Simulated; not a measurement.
Records of electronic-structure calculations.

**Lattice dynamics of BaPbO3 (Pm-3m)**

It takes space group Pm-3m (No. 221, cubic). The conventional cell has a = 4.281 Å, b = 4.281 Å, c = 4.281 Å, α = 90.00°, β = 90.00°, γ = 90.00°. Nearest to Ba lie 12 O at 3.03 Å. Nearest to Pb lie 6 O at 2.14 Å. Nearest to O lie 2 Pb at 2.14 Å and 4 Ba at 3.03 Å. Farther neighbours and most contacts between anions are not listed.

| Item | Value |
| --- | --- |
| method | DFT PBEsol, scalar-relativistic, plane waves, PAW; PAW set soft_1 |
| program | unnamed code |
| settings of one run | cutoff 420 eV, 8×8×8 k-mesh, 4×4×4 q-mesh, Methfessel-Paxton occupations, smearing width 0.2 eV, PAW set soft 1 |
| cost | 4 runs, 12 min in all on 4 threads of Arm Neoverse V2, shared host (the runs of this entry) |
| notes | The program’s warnings: eigensolver not converged and vibrations at or below zero. With no gap, or one that is small against the smearing, the frequencies hang on the k mesh and the smearing, most of all near Kohn anomalies. Spin-orbit coupling is left out, which can matter for the heavy elements here. The PAW files were made for PBE and serve the other functionals too. A phonon run warned that its eigensolver left some bands unconverged in a pass. These are harmonic frequencies at zero temperature: anharmonic shifts, linewidths and thermal expansion are left out. |
| space group after relaxation (within 0.01 Å) | Pm-3m |
| volume per atom | 15.7 Å³ |
| electronic character | no gap on this mesh |
| highest optical mode at the zone centre (no LO-TO term) | 564 cm⁻¹ |
| lowest optical zone-centre mode | 44.0 cm⁻¹ |
| lowest mode on the q mesh (acoustic modes at Γ apart) | -163 cm⁻¹ |
| highest frequency on the path or at a solved wavevector | 660 cm⁻¹ |
| imaginary modes on the 4×4×4 q mesh | yes |

Modes are clearly imaginary (beyond 10i cm⁻¹) at 7 of the 10 irreducible wavevectors, most at q = (-0.5, -0.5, -0.5) (163.4i cm⁻¹), so this structure is not a minimum of the energy. The optical modes at Γ span 44 to 564 cm⁻¹.

[Hosts, paths, dates, database ids (printed as entryN), source tags and the programs' standing remarks are cut or masked in the printed files.]
